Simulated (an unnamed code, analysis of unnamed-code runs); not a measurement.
# Migration in Li2O (Fm-3m): H transfer from O to O, charge +1, part 3 of 5

Wanted: path and barrier of a jump of H in Li2O (Fm-3m) at charge +1. The case: H transfer from O to O, in a cell of 81 host atoms with 1 H put in.

unnamed code; plane-wave PAW DFT, PBEsol; nudged elastic band between two relaxed defect structures at fixed charge in a uniform background; PAW set soft_1.

So far: The structure; Relaxation of the start point, charge +1; Relaxation of the end point, charge +1.

### 4. Nudged elastic band, charge +1

5 movable images are laid between the ends on a pair-potential path, which keeps atoms from colliding in the first guess. Each image feels the true force across the path and a spring force along it. The highest image is set to climb to the top of the path.

This step: plane-wave PAW DFT, PBEsol; nudged elastic band between two relaxed defect structures at fixed charge in a uniform background; PAW set soft_1.

qp1.neb/input.yaml

```yaml
crystal:
  lattice:
    - [0.0, 6.86718926, 6.86718926]
    - [6.86718926, 0.0, 6.86718926]
    - [6.86718926, 6.86718926, 0.0]
  atoms:
    - { symbol: Li, position: [0.25023527, 0.25070377, 0.2491497] }
    - { symbol: Li, position: [0.08413594, 0.08241104, 0.08294852] }
    - { symbol: O, position: [0.00142316, -0.00037934, -9.252e-05] }
    - { symbol: Li, position: [0.25035947, 0.25058033, 0.58142356] }
    - { symbol: Li, position: [0.08585866, 0.0826328, 0.41329736] }
    - { symbol: O, position: [0.00148669, -0.00041347, 0.33093279] }
    - { symbol: Li, position: [0.24879994, 0.24734893, 0.91778268] }
    - { symbol: Li, position: [0.0858557, 0.08266225, 0.75057589] }
    - { symbol: O, position: [0.00244056, -0.00110693, 0.66530064] }
    - { symbol: Li, position: [0.24743478, 0.58621835, 0.24873129] }
    - { symbol: Li, position: [0.0832962, 0.41809402, 0.0821923] }
    - { symbol: O, position: [0.00165031, 0.3337676, -0.00172132] }
    - { symbol: Li, position: [0.24699704, 0.58927358, 0.57608379] }
    - { symbol: Li, position: [0.08341992, 0.41838779, 0.41531812] }
    - { symbol: O, position: [-0.00167513, 0.3332781, 0.33410019] }
    - { symbol: Li, position: [0.24691498, 0.58936874, 0.91934977] }
    - { symbol: Li, position: [0.08319775, 0.41812578, 0.74897009] }
    - { symbol: O, position: [-0.00157703, 0.33331717, 0.66622882] }
    - { symbol: Li, position: [0.24968741, 0.91672602, 0.24818749] }
    - { symbol: Li, position: [0.08338688, 0.75057191, 0.08500098] }
    - { symbol: O, position: [0.0004195, 0.66753981, -0.0002059] }
    - { symbol: Li, position: [0.25078021, 0.91788088, 0.58146898] }
    - { symbol: Li, position: [0.0835181, 0.75069922, 0.41323668] }
    - { symbol: O, position: [-5.556e-05, 0.66704701, 0.332469] }
    - { symbol: Li, position: [0.24947588, 0.91653646, 0.91715892] }
    - { symbol: Li, position: [0.08362833, 0.75079801, 0.7490098] }
    - { symbol: O, position: [0.0004222, 0.66753241, 0.66432932] }
    - { symbol: Li, position: [0.58346361, 0.25050518, 0.24868201] }
    - { symbol: Li, position: [0.4149304, 0.08202802, 0.08357786] }
    - { symbol: O, position: [0.33341363, 0.00049748, -0.00093208] }
    - { symbol: Li, position: [0.57669274, 0.2437956, 0.56360812] }
    - { symbol: Li, position: [0.41723761, 0.08435607, 0.41534287] }
    - { symbol: O, position: [0.33416084, 0.00126079, 0.33080888] }
    - { symbol: Li, position: [0.57788748, 0.24503706, 0.94340115] }
    - { symbol: Li, position: [0.41449547, 0.08159791, 0.75262677] }
    - { symbol: O, position: [0.33415283, 0.00124179, 0.66579368] }
    - { symbol: Li, position: [0.58203931, 0.5861996, 0.24647095] }
    - { symbol: Li, position: [0.41345426, 0.42312964, 0.08533414] }
    - { symbol: O, position: [0.33595915, 0.33491395, -0.00359554] }
    - { symbol: Li, position: [0.57693323, 0.59376155, 0.58040528] }
    - { symbol: Li, position: [0.41295532, 0.42398073, 0.4098101] }
    - { symbol: O, position: [0.33270012, 0.33525819, 0.33200919] }
    - { symbol: Li, position: [0.5817332, 0.58627602, 0.91693352] }
    - { symbol: Li, position: [0.38726765, 0.4350767, 0.75524419] }
    - { symbol: O, position: [0.33631318, 0.33471455, 0.66469458] }
    - { symbol: Li, position: [0.58365085, 0.91729068, 0.24915691] }
    - { symbol: Li, position: [0.41534689, 0.75127812, 0.08291469] }
    - { symbol: O, position: [0.33250823, 0.6685455, -8.306e-05] }
    - { symbol: Li, position: [0.58354128, 0.91740668, 0.58140891] }
    - { symbol: Li, position: [0.41550554, 0.75300807, 0.41331596] }
    - { symbol: O, position: [0.33247995, 0.66859744, 0.33092717] }
    - { symbol: Li, position: [0.58036602, 0.91589088, 0.91774366] }
    - { symbol: Li, position: [0.41552934, 0.75301299, 0.75054314] }
    - { symbol: O, position: [0.33174004, 0.66959083, 0.66530751] }
    - { symbol: Li, position: [0.9191371, 0.24911425, 0.24643714] }
    - { symbol: Li, position: [0.75601413, 0.08059342, 0.08529309] }
    - { symbol: O, position: [0.66780279, 0.00309412, -0.00360674] }
    - { symbol: Li, position: [0.92671703, 0.24401442, 0.58039047] }
    - { symbol: Li, position: [0.75686165, 0.08009932, 0.40980333] }
    - { symbol: O, position: [0.66818063, -0.00021991, 0.33200233] }
    - { symbol: Li, position: [0.91921387, 0.24881357, 0.91694336] }
    - { symbol: Li, position: [0.76783801, 0.0546857, 0.75512275] }
    - { symbol: O, position: [0.66760475, 0.00340935, 0.66467903] }
    - { symbol: Li, position: [0.91709391, 0.58415427, 0.24907654] }
    - { symbol: Li, position: [0.75094017, 0.41806954, 0.08151639] }
    - { symbol: O, position: [0.66711097, 0.33422297, 0.00052869] }
    - { symbol: Li, position: [0.91728687, 0.58432107, 0.5810104] }
    - { symbol: Li, position: [0.7518216, 0.41893803, 0.40606474] }
    - { symbol: O, position: [0.66707882, 0.33417515, 0.32982181] }
    - { symbol: Li, position: [0.91706026, 0.58411519, 0.9152612] }
    - { symbol: Li, position: [0.752193, 0.41929555, 0.75560928] }
    - { symbol: O, position: [0.66556403, 0.33265003, 0.66735538] }
    - { symbol: Li, position: [0.91910336, 0.91450259, 0.24875427] }
    - { symbol: Li, position: [0.75096931, 0.75039526, 0.08221698] }
    - { symbol: O, position: [0.66668518, 0.66873861, -0.00173024] }
    - { symbol: Li, position: [0.9221137, 0.91410207, 0.57617915] }
    - { symbol: Li, position: [0.7512714, 0.75051483, 0.41531451] }
    - { symbol: O, position: [0.66619085, 0.66540874, 0.33410681] }
    - { symbol: Li, position: [0.92217721, 0.91405158, 0.91932185] }
    - { symbol: Li, position: [0.75099442, 0.7503039, 0.74896456] }
    - { symbol: O, position: [0.66623258, 0.66549951, 0.66622414] }
    - { symbol: H, position: [0.59394499, 0.26144968, 0.73527575] }
total_charge: 1
basis:
  ecutwfc: 420
  xc_grid: 2
hamiltonian:
  xc: pbesol
  pseudopotentials: { kind: paw, paw: { folder: soft_1 }, xc_functional: pbe }
kpoints:
  mp_grid: { grid: [1, 1, 1], shift: [0.25, 0.25, 0.25] }
scf:
  occupations: { method: fixed }
  max_iter: 150
output:
  forces: true
neb:
  images: 5
  f_tol: 0.04
  climbing: true
  initial_path: idpp
  max_iterations: 45
  order_check: false
  final_atoms:
    - { symbol: Li, position: [0.25040607, 0.25064988, 0.24929763] }
    - { symbol: Li, position: [0.07915832, 0.08024638, 0.08545274] }
[... 4 atom lines left out ...]
    - { symbol: Li, position: [0.23356182, 0.24433514, 0.94507247] }
[... 5 atom lines left out ...]
    - { symbol: Li, position: [0.24957197, 0.59352809, 0.58066528] }
[... 17 atom lines left out ...]
    - { symbol: Li, position: [0.6140302, 0.24432225, 0.56462621] }
[... 2 atom lines left out ...]
    - { symbol: Li, position: [0.58691274, 0.24698099, 0.91801924] }
    - { symbol: Li, position: [0.42349238, 0.05614471, 0.7544489] }
[... 4 atom lines left out ...]
    - { symbol: Li, position: [0.58842105, 0.58971984, 0.57569335] }
    - { symbol: Li, position: [0.42446966, 0.4192008, 0.40565981] }
[... 2 atom lines left out ...]
    - { symbol: Li, position: [0.42463196, 0.43593581, 0.75558855] }
    - { symbol: O, position: [0.33586579, 0.33223265, 0.66684653] }
[... 22 atom lines left out ...]
    - { symbol: Li, position: [0.75437234, 0.42346022, 0.41018072] }
[... 3 atom lines left out ...]
    - { symbol: O, position: [0.66507973, 0.33488206, 0.66482079] }
[... 9 atom lines left out ...]
    - { symbol: H, position: [0.40724375, 0.26412926, 0.73828661] }
```

Started as:

```
dft run input.yaml --threads 4 --pin off --max-ram 8478MiB --backend cpu --events-out ev --progress --plain --runs-dir out
```

Numbers of over 12 decimals in the logs are rounded to 6 here.

The program printed:

```text
[...]
Warning: neb: disabling space-group detection — the band's intermediate images generally break the endpoint symmetry, so the full k-mesh is solved, and no spatial operation symmetrises the density, except that a semilocal band can use its path's symmetry [...]
[...]
parallel-image band execution: 4 concurrent image workers
NEB image 0
Crystal: 82 atoms, lattice volume = 647.690 Å³
Basis set: ecut = 420 eV, 12627 PW (Γ), exchange–correlation on 144×144×144 points (8 copies of the dense FFT grid, shifted against one another)
Bands: 244, of which v1, the nominal top of the filled ones, is band 162 counted from 1 (161 counted from 0)
Symmetry: 1 space group operations
k-points: 1
[...]
SCF iter   1: F=—  HF=-26206.451648 eV  |F-HF|=—  |Δ(HF+E_count)|=         —  Δρ=5.22e-2  dr2=1.50e1  ethr=3.10e-3  ⟨swp⟩=4.0  Hψ=802  notcnv=0  defer=78
[...]
SCF iter  10: F=-26206.416307 eV  HF=-26206.416308 eV  |F-HF|=1.50e-8  |Δ(HF+E_count)|=   2.27e-7  Δρ=2.55e-6  dr2=3.62e-8  ethr=3.09e-11  ⟨swp⟩=4.0  Hψ=648  notcnv=0
SCF 1 converged in 10 iterations: F = -26206.416307 eV  dr2 = 3.62e-8
[...]
NSCF: frozen V_eff on 1 k-points
NEB image 6
SCF iter   1: F=—  HF=-26206.451162 eV  |F-HF|=—  |Δ(HF+E_count)|=         —  Δρ=5.22e-2  dr2=1.50e1  ethr=3.10e-3  ⟨swp⟩=4.0  Hψ=802  notcnv=0  defer=78
[...]
SCF iter  10: F=-26206.416241 eV  HF=-26206.416241 eV  |F-HF|=1.25e-8  |Δ(HF+E_count)|=   2.18e-7  Δρ=2.45e-6  dr2=3.40e-8  ethr=3.09e-11  ⟨swp⟩=4.0  Hψ=640  notcnv=0
SCF 2 converged in 10 iterations: F = -26206.416241 eV  dr2 = 3.40e-8
[...]
NEB end point (image 0): max|allowed force component| = 3.319e-3 eV/Å (the criterion of neb.relax_end_points is 1.000e-2)
NEB end point (image 6): max|allowed force component| = 7.603e-3 eV/Å (the criterion of neb.relax_end_points is 1.000e-2)
NEB image 1
[...]
SCF iter   1: F=—  HF=-26205.701672 eV  |F-HF|=—  |Δ(HF+E_count)|=         —  Δρ=5.46e-2  dr2=1.66e1  ethr=3.10e-3  ⟨swp⟩=4.0  Hψ=802  notcnv=0  defer=78
[...]
SCF iter  11: F=-26205.331056 eV  HF=-26205.331056 eV  |F-HF|=2.08e-9  |Δ(HF+E_count)|=   1.19e-7  Δρ=2.40e-6  dr2=2.73e-8  ethr=3.09e-11  ⟨swp⟩=2.0  Hψ=684  notcnv=0
SCF 3 converged in 11 iterations: F = -26205.331056 eV  dr2 = 2.73e-8
NEB image 2
[...]
SCF iter   1: F=—  HF=-26204.559074 eV  |F-HF|=—  |Δ(HF+E_count)|=         —  Δρ=5.48e-2  dr2=1.64e1  ethr=3.10e-3  ⟨swp⟩=4.0  Hψ=745  notcnv=0  defer=77
[...]
SCF iter  12: F=-26204.349335 eV  HF=-26204.349335 eV  |F-HF|=7.52e-9  |Δ(HF+E_count)|=   1.32e-8  Δρ=1.79e-6  dr2=1.79e-8  ethr=3.09e-11  ⟨swp⟩=3.0  Hψ=517  notcnv=0
SCF 4 converged in 12 iterations: F = -26204.349335 eV  dr2 = 1.79e-8
NEB image 3
SCF iter   1: F=—  HF=-26204.068093 eV  |F-HF|=—  |Δ(HF+E_count)|=         —  Δρ=5.40e-2  dr2=1.56e1  ethr=3.10e-3  ⟨swp⟩=4.0  Hψ=745  notcnv=0  defer=77
[...]
SCF iter  12: F=-26204.041907 eV  HF=-26204.041907 eV  |F-HF|=1.47e-8  |Δ(HF+E_count)|=   8.72e-8  Δρ=2.24e-6  dr2=2.86e-8  ethr=3.09e-11  ⟨swp⟩=3.0  Hψ=518  notcnv=0
SCF 5 converged in 12 iterations: F = -26204.041907 eV  dr2 = 2.86e-8
NEB image 4
SCF iter   1: F=—  HF=-26204.565320 eV  |F-HF|=—  |Δ(HF+E_count)|=         —  Δρ=5.48e-2  dr2=1.64e1  ethr=3.10e-3  ⟨swp⟩=4.0  Hψ=745  notcnv=0  defer=77
[...]
SCF iter  12: F=-26204.352813 eV  HF=-26204.352813 eV  |F-HF|=7.90e-9  |Δ(HF+E_count)|=   1.28e-8  Δρ=1.80e-6  dr2=1.81e-8  ethr=3.09e-11  ⟨swp⟩=3.0  Hψ=516  notcnv=0
SCF 6 converged in 12 iterations: F = -26204.352813 eV  dr2 = 1.81e-8
NEB image 5
SCF iter   1: F=—  HF=-26205.713818 eV  |F-HF|=—  |Δ(HF+E_count)|=         —  Δρ=5.46e-2  dr2=1.66e1  ethr=3.10e-3  ⟨swp⟩=4.0  Hψ=744  notcnv=0  defer=78
[...]
SCF iter  11: F=-26205.337066 eV  HF=-26205.337066 eV  |F-HF|=1.94e-9  |Δ(HF+E_count)|=   1.16e-7  Δρ=2.43e-6  dr2=2.78e-8  ethr=3.09e-11  ⟨swp⟩=2.0  Hψ=684  notcnv=0
SCF 7 converged in 11 iterations: F = -26205.337066 eV  dr2 = 2.78e-8
NEB iter   1: max|band force component| = 4.287e0 eV/Å  barrier→ = 2.3744 eV  barrier← = 2.3743 eV  Δτ_max = 0.2000 Å  (78 SCF iters)
NEB image 1
[...]
SCF iter   8: F=-26205.932587 eV  HF=-26205.932587 eV  |F-HF|=4.15e-9  |Δ(HF+E_count)|=   1.35e-7  Δρ=1.84e-6  dr2=1.44e-8  ethr=3.09e-11  ⟨swp⟩=2.0  Hψ=684  notcnv=0
SCF 8 converged in 8 iterations: F = -26205.932587 eV  dr2 = 1.44e-8
NEB image 2
[...]
SCF iter   8: F=-26205.023482 eV  HF=-26205.023482 eV  |F-HF|=6.21e-9  |Δ(HF+E_count)|=   3.36e-7  Δρ=2.87e-6  dr2=5.46e-8  ethr=3.09e-11  ⟨swp⟩=2.0  Hψ=685  notcnv=0
SCF 9 converged in 8 iterations: F = -26205.023482 eV  dr2 = 5.46e-8
NEB image 3
[...]
SCF iter   8: F=-26204.569292 eV  HF=-26204.569292 eV  |F-HF|=2.78e-8  |Δ(HF+E_count)|=   1.58e-7  Δρ=3.72e-6  dr2=7.51e-8  ethr=3.09e-11  ⟨swp⟩=2.0  Hψ=685  notcnv=0
SCF 10 converged in 8 iterations: F = -26204.569292 eV  dr2 = 7.51e-8
NEB image 4
[...]
SCF iter   8: F=-26205.029781 eV  HF=-26205.029781 eV  |F-HF|=5.66e-9  |Δ(HF+E_count)|=   3.37e-7  Δρ=2.85e-6  dr2=5.37e-8  ethr=3.09e-11  ⟨swp⟩=2.0  Hψ=685  notcnv=0
SCF 11 converged in 8 iterations: F = -26205.029781 eV  dr2 = 5.37e-8
NEB image 5
[...]
SCF iter   8: F=-26205.937697 eV  HF=-26205.937697 eV  |F-HF|=4.14e-9  |Δ(HF+E_count)|=   1.34e-7  Δρ=1.83e-6  dr2=1.42e-8  ethr=3.09e-11  ⟨swp⟩=2.0  Hψ=543  notcnv=0
SCF 12 converged in 8 iterations: F = -26205.937697 eV  dr2 = 1.42e-8
NEB iter   2: max|band force component| = 3.776e0 eV/Å  barrier→ = 1.8470 eV  barrier← = 1.8469 eV  Δτ_max = 0.2000 Å  (40 SCF iters)
NEB image 1
[...]
SCF iter   8: F=-26205.118045 eV  HF=-26205.118045 eV  |F-HF|=2.95e-8  |Δ(HF+E_count)|=   7.04e-7  Δρ=3.98e-6  dr2=9.43e-8  ethr=3.09e-11  ⟨swp⟩=3.0  Hψ=692  notcnv=0
SCF 13 converged in 8 iterations: F = -26205.118045 eV  dr2 = 9.43e-8
NEB image 2
[...]
SCF iter   8: F=-26205.853858 eV  HF=-26205.853858 eV  |F-HF|=3.95e-9  |Δ(HF+E_count)|=   4.12e-7  Δρ=3.93e-6  dr2=7.19e-8  ethr=3.09e-11  ⟨swp⟩=3.0  Hψ=709  notcnv=0
SCF 14 converged in 8 iterations: F = -26205.853858 eV  dr2 = 7.19e-8
NEB image 3
[...]
SCF iter   8: F=-26205.165832 eV  HF=-26205.165832 eV  |F-HF|=9.86e-9  |Δ(HF+E_count)|=   5.78e-8  Δρ=3.14e-6  dr2=5.14e-8  ethr=3.09e-11  ⟨swp⟩=3.0  Hψ=572  notcnv=0
SCF 15 converged in 8 iterations: F = -26205.165832 eV  dr2 = 5.14e-8
[...]
NEB image 2
[...]
NEB image 4
[...]
NEB image 5
[...]
NEB image 3
[...]
the band table was solved once a step of the walk had ended and its energy, with any forces and stress, was formed, with the checks that follow a solve (1182 applications of the Hamiltonian). They found nothing against the state; [...]
NEB iter  10: max|band force component| = 3.836e-2 eV/Å  barrier→ = 0.4463 eV  barrier← = 0.4462 eV  CI = image 3  Δτ_max = 0.0000 Å  (32 SCF iters)
SCF converged after 6 iterations
Free energy (F): -26205.970006 eV
[...]
Internal energy: -26205.970006 eV  (E = F + TS)
E sigma→0 (E₀):  -26205.970006 eV
Fermi energy:    2.960238 eV
[...]
--- Forces (eV/Å), atoms counted from 1 ---
  atom   1  Li    -0.00423400    -0.00061293     0.00052900
  atom   2  Li     0.00256064     0.00203960    -0.00327165
  [... 4 atoms left out ...]
  atom   7  Li    -0.00462905    -0.00412652     0.00974207
  [... 5 atoms left out ...]
  atom  13  Li    -0.00469070     0.00775925     0.00436135
  [... 17 atoms left out ...]
  atom  31  Li    -0.00003326     0.00640997    -0.00783876
  [... 3 atoms left out ...]
  atom  35  Li     0.00446012    -0.00339042     0.00863361
  [... 4 atoms left out ...]
  atom  40  Li    -0.00526224    -0.00382038    -0.00736625
  [... 3 atoms left out ...]
  atom  44  Li    -0.00079126     0.00829402    -0.00416146
  atom  45  O     -0.00154890     0.02061800    -0.00614962
  [... 22 atoms left out ...]
  atom  68  Li     0.00528521    -0.00379179    -0.00738518
  [... 3 atoms left out ...]
  atom  72  O     -0.00000398     0.00522395    -0.02238981
  [... 9 atoms left out ...]
  atom  82  H      0.00032139    -0.03069150     0.02986228
  max |Σ_I F_I| component: 1.93e-5 eV/Å
--- Band table (eV) ---
[...]
this run last wrote the band of iteration 10 to <dir>
--- NEB band (7 images, 10 band iterations, 421 SCF iterations) ---
  forward barrier  = 0.446301 eV
  backward barrier = 0.446234 eV
  climbing image's point = of an order that was not read
  energies are F+E_penalty+E_count in eV, relative to image 0
  image     s (Å)  Δ vs image 0  max|band force component| (eV/Å)
      0    0.0000      0.000000                                 —
      1    0.5541      0.036999                          2.583e-2
      2    1.1082      0.158998                          3.836e-2
  *   3    1.6625      0.446301                          3.169e-2
      4    2.2176      0.158673                          3.752e-2
      5    2.7727      0.036796                          2.581e-2
      6    3.3276      0.000067                                 —
  climbing-image geometry (image 3):
  cell:  # Å, volume = 647.6898 Å³
    - [0.0, 6.86718926, 6.86718926]
    - [6.86718926, 0.0, 6.86718926]
    - [6.86718926, 6.86718926, 0.0]
  atoms:
    - { symbol: Li, position: [0.248539, 0.249803, 0.253797] }
    - { symbol: Li, position: [0.086294, 0.082716, 0.081706] }
    - { symbol: O, position: [0.000691, 8.349468361842173e-5, -0.000523] }
    - { symbol: Li, position: [0.250959, 0.245600, 0.579233] }
    - { symbol: Li, position: [0.084086, 0.081780, 0.414876] }
    - { symbol: O, position: [0.004000, -0.002889, 0.330525] }
    - { symbol: Li, position: [0.254679, 0.247516, 0.921747] }
    - { symbol: Li, position: [0.083331, 0.081741, 0.752856] }
    - { symbol: O, position: [-0.003877, 0.003428, 0.666690] }
    - { symbol: Li, position: [0.250400, 0.583604, 0.251156] }
    - { symbol: Li, position: [0.081493, 0.417530, 0.086407] }
    - { symbol: O, position: [0.005273, 0.332861, -0.003863] }
    - { symbol: Li, position: [0.254591, 0.588367, 0.580829] }
    - { symbol: Li, position: [0.083322, 0.419338, 0.415299] }
    - { symbol: O, position: [-0.004236, 0.333330, 0.337006] }
    - { symbol: Li, position: [0.236275, 0.596527, 0.931504] }
    - { symbol: Li, position: [0.076701, 0.420317, 0.753936] }
    - { symbol: O, position: [0.000666, 0.333013, 0.666553] }
    - { symbol: Li, position: [0.250735, 0.915713, 0.249190] }
    - { symbol: Li, position: [0.080077, 0.754018, 0.087089] }
    - { symbol: O, position: [-0.002610, 0.669047, 0.002443] }
    - { symbol: Li, position: [0.248569, 0.920722, 0.582823] }
    - { symbol: Li, position: [0.086073, 0.748354, 0.416057] }
    - { symbol: O, position: [0.000685, 0.666153, 0.333416] }
    - { symbol: Li, position: [0.250628, 0.917831, 0.916937] }
    - { symbol: Li, position: [0.081991, 0.752830, 0.751250] }
    - { symbol: O, position: [0.005611, 0.662581, 0.666224] }
    - { symbol: Li, position: [0.586083, 0.248310, 0.246779] }
    - { symbol: Li, position: [0.416355, 0.080549, 0.088021] }
    - { symbol: O, position: [0.335831, 0.000585, -0.000965] }
    - { symbol: Li, position: [0.614052, 0.219631, 0.551743] }
    - { symbol: Li, position: [0.420624, 0.081790, 0.414881] }
    - { symbol: O, position: [0.333288, 0.000430, 0.334006] }
    - { symbol: Li, position: [0.576886, 0.247108, 0.922031] }
    - { symbol: Li, position: [0.424511, 0.077528, 0.752453] }
    - { symbol: O, position: [0.334685, 0.003445, 0.666706] }
    - { symbol: Li, position: [0.585052, 0.585562, 0.244983] }
    - { symbol: Li, position: [0.415964, 0.417529, 0.086346] }
    - { symbol: O, position: [0.327661, 0.337245, 0.008576] }
    - { symbol: Li, position: [0.577047, 0.588675, 0.580416] }
    - { symbol: Li, position: [0.424350, 0.419150, 0.410876] }
    - { symbol: O, position: [0.334832, 0.333339, 0.337017] }
    - { symbol: Li, position: [0.580777, 0.584675, 0.917771] }
    - { symbol: Li, position: [0.387324, 0.447808, 0.779935] }
    - { symbol: O, position: [0.370666, 0.332931, 0.666930] }
    - { symbol: Li, position: [0.584968, 0.915701, 0.249177] }
    - { symbol: Li, position: [0.416424, 0.750384, 0.083861] }
    - { symbol: O, position: [0.332096, 0.669049, 0.002438] }
    - { symbol: Li, position: [0.585427, 0.913213, 0.582035] }
    - { symbol: Li, position: [0.416353, 0.754568, 0.413999] }
    - { symbol: O, position: [0.335899, 0.665510, 0.334112] }
    - { symbol: Li, position: [0.585051, 0.911532, 0.919006] }
    - { symbol: Li, position: [0.415316, 0.752777, 0.751251] }
    - { symbol: O, position: [0.327659, 0.675840, 0.669975] }
    - { symbol: Li, position: [0.919400, 0.248321, 0.246732] }
    - { symbol: Li, position: [0.750760, 0.082618, 0.081736] }
    - { symbol: O, position: [0.665567, 0.000532, -0.001039] }
    - { symbol: Li, position: [0.924637, 0.245630, 0.579252] }
    - { symbol: Li, position: [0.765132, 0.068039, 0.403041] }
    - { symbol: O, position: [0.669312, -0.002887, 0.330525] }
    - { symbol: Li, position: [0.918062, 0.246697, 0.917816] }
    - { symbol: Li, position: [0.746702, 0.077829, 0.752038] }
    - { symbol: O, position: [0.673756, -0.009057, 0.662325] }
    - { symbol: Li, position: [0.915315, 0.583503, 0.251208] }
    - { symbol: Li, position: [0.752831, 0.416736, 0.078831] }
    - { symbol: O, position: [0.666726, 0.332866, -0.003930] }
    - { symbol: Li, position: [0.918073, 0.584257, 0.580214] }
    - { symbol: Li, position: [0.746792, 0.418728, 0.411206] }
    - { symbol: O, position: [0.673750, 0.329594, 0.323707] }
    - { symbol: Li, position: [0.917308, 0.584686, 0.917787] }
    - { symbol: Li, position: [0.750418, 0.420314, 0.753950] }
    - { symbol: O, position: [0.630799, 0.332643, 0.666627] }
    - { symbol: Li, position: [0.921314, 0.912466, 0.245534] }
    - { symbol: Li, position: [0.750662, 0.750376, 0.083849] }
    - { symbol: O, position: [0.668104, 0.665567, -0.000892] }
    - { symbol: Li, position: [0.919902, 0.913158, 0.582042] }
    - { symbol: Li, position: [0.750986, 0.748412, 0.415952] }
    - { symbol: O, position: [0.665494, 0.665438, 0.334069] }
    - { symbol: Li, position: [0.915095, 0.917858, 0.916841] }
    - { symbol: Li, position: [0.752864, 0.745757, 0.749752] }
    - { symbol: O, position: [0.666573, 0.662522, 0.666230] }
    - { symbol: H, position: [0.500701, 0.331161, 0.668398] }
```

Wall time 9.4 min (4 threads of Arm Neoverse V1, shared host); peak memory 3.7 GiB.

[end of part 3 of 5]

[Logs are printed without paths, hosts, clocks, repeated set-up lines and the standing remarks that a program may print on its own settings, such as how far it seeks lower states.]

[Hosts, paths, dates, database ids (printed as entryN), source tags and the programs' standing remarks are cut or masked in the printed files.]
